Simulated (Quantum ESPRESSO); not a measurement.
# DyAl3: parallel and opposed starts, part 3 of 3

Does DyAl3 prefer parallel or opposed moments, or none?

Quantum ESPRESSO 7.5; PBE with U = 7.5 eV on Dy f (atomic projectors); plane waves with SSSP 1.3 efficiency PBE potentials, no spin-orbit coupling.

So far: Set-up; Run 1 (ferro +); Start 2: antiferro q=(0,0,1/2) +−; Run 3 (antiferro q=(0,1/2,1/2) +−).

### Step 5. Run 4 (antiferro q=(1/2,1/2,1/2) +−)

This order needs a doubled cell of 8 atoms.

Input file pw.in:

```
&CONTROL
  calculation = 'scf'
  prefix = 'pwscf'
  outdir = './tmp'
  pseudo_dir = './pseudo'
  disk_io = 'nowf'
/
&SYSTEM
  ibrav = 0
  nat = 8
  ntyp = 3
  ecutwfc = 30
  ecutrho = 360
  nbnd = 40
  occupations = 'smearing'
  smearing = 'fd'
  degauss = 0.00734986
  nspin = 2
  starting_magnetization(1) = 0.25
  starting_magnetization(2) = -0.25
  starting_magnetization(3) = 0
/
&ELECTRONS
  conv_thr = 1.6d-08
  electron_maxstep = 150
  mixing_beta = 0.3
/
ATOMIC_SPECIES
Dy1   162.5000 Dy.paw.z_20.atompaw.wentzcovitch.v1.2.upf
Dy2   162.5000 Dy.paw.z_20.atompaw.wentzcovitch.v1.2.upf
Al     26.9815 Al.pbe-n-kjpaw_psl.1.0.0.UPF
CELL_PARAMETERS bohr
  15.9815745761    0.0000000000    0.0000000000
   7.9907872880    7.9907872880    0.0000000000
   7.9907872880    0.0000000000    7.9907872880
ATOMIC_POSITIONS crystal
Dy1     0.0000000000    0.0000000000    0.0000000000
Dy2     0.5000000000    0.0000000000    0.0000000000
Al      0.5000000000    0.5000000000    0.5000000000
Al      0.0000000000    0.5000000000    0.5000000000
Al      0.0000000000    0.0000000000    0.5000000000
Al      0.5000000000    0.0000000000    0.5000000000
Al      0.0000000000    0.5000000000    0.0000000000
Al      0.5000000000    0.5000000000    0.0000000000
K_POINTS automatic
3 6 6 0 0 0
HUBBARD {atomic}
U Dy1-4f 7.5000
U Dy2-4f 7.5000
```

Command:

```bash
$ OMP_NUM_THREADS=1 mpirun -n 2 pw.x -nk 2 -in pw.in > pw.out
```

What it wrote:

```text
     [... lines left out ...]
Program PWSCF v.7.5 starts
     [... lines left out ...]
     number of atoms/cell      =            8
     [... lines left out ...]
     number of electrons       =        58.00
     number of Kohn-Sham states=           40
     kinetic-energy cutoff     =      30.0000  Ry
     charge density cutoff     =     360.0000  Ry
     scf convergence threshold =      1.6E-08
     [... lines left out ...]
     48 Sym. Ops., with inversion, found
     [... lines left out ...]
     number of k points=    10  Fermi-Dirac smearing, width (Ry)=  0.0073
     [... lines left out ...]
     iteration # 72     ecut=    30.00 Ry     beta= 0.30
     [... lines left out ...]
     Magnetic moment per site  (integrated on atomic sphere of radius R)
     atom   1 (R=0.146)  charge= 18.0625  magn=  4.2291
     atom   2 (R=0.146)  charge= 18.0626  magn= -4.2290
     atom   3 (R=0.146)  charge=  1.9137  magn= -0.0000
     atom   4 (R=0.146)  charge=  1.9137  magn= -0.0000
     atom   5 (R=0.146)  charge=  1.9137  magn= -0.0000
     atom   6 (R=0.146)  charge=  1.9137  magn= -0.0000
     atom   7 (R=0.146)  charge=  1.9137  magn= -0.0000
     atom   8 (R=0.146)  charge=  1.9137  magn= -0.0000
     [... lines left out ...]
     Tr[ns(  1)] (up, down, total) =   7.05201  2.78602  9.83803
     [... lines left out ...]
     Tr[ns(  2)] (up, down, total) =   2.78606  7.05200  9.83806
     [... lines left out ...]
     the Fermi energy is     9.9124 ev
!    total energy              =   -1791.63137017 Ry
     [... lines left out ...]
     estimated scf accuracy    <          8.8E-10 Ry
     smearing contrib. (-TS)   =      -0.00874415 Ry
     [... lines left out ...]
     total magnetization       =     0.00 Bohr mag/cell
     absolute magnetization    =     8.63 Bohr mag/cell
     convergence has been achieved in  72 iterations
```

Run time: 11 min. Hardware: 2 MPI ranks of Arm Neoverse V2, shared host; peak memory 1.4 GiB.

Read from the output:

```yaml
smearing_term_ts: 0.1190 eV
magnetization: 0 μB
absolute_magnetization: 8.625 μB
final_state: antiferromagnetic
largest_moment: 4.229 μB
```

### Step 6. Run 5 (no spin polarisation)

Input file pw.in:

```
&CONTROL
  calculation = 'scf'
  prefix = 'pwscf'
  outdir = './tmp'
  pseudo_dir = './pseudo'
  disk_io = 'nowf'
/
&SYSTEM
  ibrav = 0
  nat = 4
  ntyp = 2
  ecutwfc = 30
  ecutrho = 360
  nbnd = 22
  occupations = 'smearing'
  smearing = 'fd'
  degauss = 0.00734986
/
&ELECTRONS
  conv_thr = 8d-09
  electron_maxstep = 150
  mixing_beta = 0.3
/
ATOMIC_SPECIES
Dy    162.5000 Dy.paw.z_20.atompaw.wentzcovitch.v1.2.upf
Al     26.9815 Al.pbe-n-kjpaw_psl.1.0.0.UPF
CELL_PARAMETERS bohr
   7.9907872880    0.0000000000    0.0000000000
   0.0000000000    7.9907872880    0.0000000000
   0.0000000000    0.0000000000    7.9907872880
ATOMIC_POSITIONS crystal
Dy      0.0000000000    0.0000000000    0.0000000000
Al      0.0000000000    0.5000000000    0.5000000000
Al      0.5000000000    0.0000000000    0.5000000000
Al      0.5000000000    0.5000000000    0.0000000000
K_POINTS automatic
6 6 6 0 0 0
HUBBARD {atomic}
U Dy-4f 7.5000
```

What it wrote:

```text
     [... lines left out ...]
Program PWSCF v.7.5 starts
     [... lines left out ...]
     number of atoms/cell      =            4
     [... lines left out ...]
     number of electrons       =        29.00
     number of Kohn-Sham states=           22
     kinetic-energy cutoff     =      30.0000  Ry
     charge density cutoff     =     360.0000  Ry
     scf convergence threshold =      8.0E-09
     [... lines left out ...]
     48 Sym. Ops., with inversion, found
     [... lines left out ...]
     number of k points=    20  Fermi-Dirac smearing, width (Ry)=  0.0073
     [... lines left out ...]
     iteration # 51     ecut=    30.00 Ry     beta= 0.30
     [... lines left out ...]
     Tr[ns(  1)] =   9.32814
     [... lines left out ...]
     the Fermi energy is    10.3048 ev
!    total energy              =    -895.30845416 Ry
     [... lines left out ...]
     estimated scf accuracy    <          2.7E-10 Ry
     smearing contrib. (-TS)   =      -0.02095505 Ry
     [... lines left out ...]
     convergence has been achieved in  51 iterations
```

Elapsed: 95 s, on 2 MPI ranks; peak memory 0.67 GiB.

Read from the output:

```
smearing term TS : 0.2851 eV
final state      : non-magnetic (no spin polarisation)
```

### Step 7. Energies of the orders

An order is kept where moments of 0.15 μB or more survive with the typed signs; meshes match where a doubled cell samples the same k points as the first cell.

Orders:

| start | final state | typed order kept | energy over the lowest (meV a seeded atom) | largest site moment (μB) | net moment (μB a cell of the first run) | mesh matched | CPU time (s) |
| --- | --- | --- | --- | --- | --- | --- | --- |
| ferro + | ferromagnetic | yes | 5102 | 5.025 | 4.849 | yes | 145.4 |
| antiferro q=(0,0,1/2) +- | antiferromagnetic | yes | 1200 | 4.297 | 0 | yes | 1272 |
| antiferro q=(0,1/2,1/2) +- | antiferromagnetic | yes | 0 | 5.11 | 0.002071 | yes | 1256 |
| antiferro q=(1/2,1/2,1/2) +- | antiferromagnetic | yes | 1208 | 4.229 | 0 | yes | 1267 |
| no spin polarisation | non-magnetic | - | 8109 | 0 | 0 | yes | 189.5 |

### Step 8. Fillings of the first corrected shells

| start | type | spin | occupation numbers |
| --- | --- | --- | --- |
| ferro + | Dy | up | 1.014 1.014 1.014 1.014 1.014 1.014 1.014 |
| ferro + | Dy | down | 0.003 0.338 0.338 0.338 0.363 0.363 0.363 |
| antiferro q=(0,0,1/2) +- | Dy1 | up | 1.005 1.005 1.005 1.010 1.011 1.011 1.011 |
| antiferro q=(0,0,1/2) +- | Dy1 | down | 0.001 0.001 0.001 0.002 0.883 0.883 0.972 |
| antiferro q=(0,0,1/2) +- | Dy2 | up | 0.001 0.001 0.001 0.002 0.883 0.883 0.972 |
| antiferro q=(0,0,1/2) +- | Dy2 | down | 1.005 1.005 1.005 1.010 1.011 1.011 1.011 |
| antiferro q=(0,1/2,1/2) +- | Dy1 | up | 1.014 1.014 1.014 1.014 1.014 1.014 1.014 |
| antiferro q=(0,1/2,1/2) +- | Dy1 | down | 0.002 0.003 0.003 0.003 0.003 1.011 1.011 |
| antiferro q=(0,1/2,1/2) +- | Dy2 | up | 0.002 0.002 0.002 0.002 0.004 1.012 1.012 |
| antiferro q=(0,1/2,1/2) +- | Dy2 | down | 1.014 1.014 1.014 1.014 1.014 1.014 1.014 |
| antiferro q=(1/2,1/2,1/2) +- | Dy1 | up | 1.004 1.004 1.004 1.009 1.010 1.010 1.010 |
| antiferro q=(1/2,1/2,1/2) +- | Dy1 | down | 0.001 0.001 0.001 0.002 0.927 0.927 0.927 |
| antiferro q=(1/2,1/2,1/2) +- | Dy2 | up | 0.001 0.001 0.001 0.002 0.927 0.927 0.927 |
| antiferro q=(1/2,1/2,1/2) +- | Dy2 | down | 1.004 1.004 1.004 1.009 1.010 1.010 1.010 |

### Step 9. Summary of results

```yaml
moments_largest_by_run: 5.03, 4.30, 5.11, 4.23, 0 μB
spread_of_the_energies_of_the_runs_with_moments: 5102 meV a seeded atom
```

What this shows: Under a U these runs seem to end in unlike orbital states: the fillings of their corrected shells differ, or their energies lie too far apart for exchange alone. The differences are then no exchange energies, and the ranking says little of the magnetic order. Seeding all runs from one set of occupation matrices is the usual remedy. Open 4f shells have many stationary orbital fillings, so the state need not be the lowest, and spin-only moments miss the orbital part. Energies are free energies at an electronic temperature of 1160 K, which lowers moments and differences where the moments are itinerant. The cutoff lies under the 50 Ry that these files are usually run at.

[Logs and program files are shortened in this print: banners, set-up blocks, solver, clock and traceback lines can be left out without a mark of their own.]

[Logs are printed without paths, hosts, clocks, repeated set-up lines and the standing remarks that a program may print on its own settings, such as how far it seeks lower states.]

[Hosts, paths, dates, database ids (printed as entryN), source tags and the programs' standing remarks are cut or masked in the printed files.]

[Where a cell is said to come from a database of computed structures, the database is the Materials Project.]
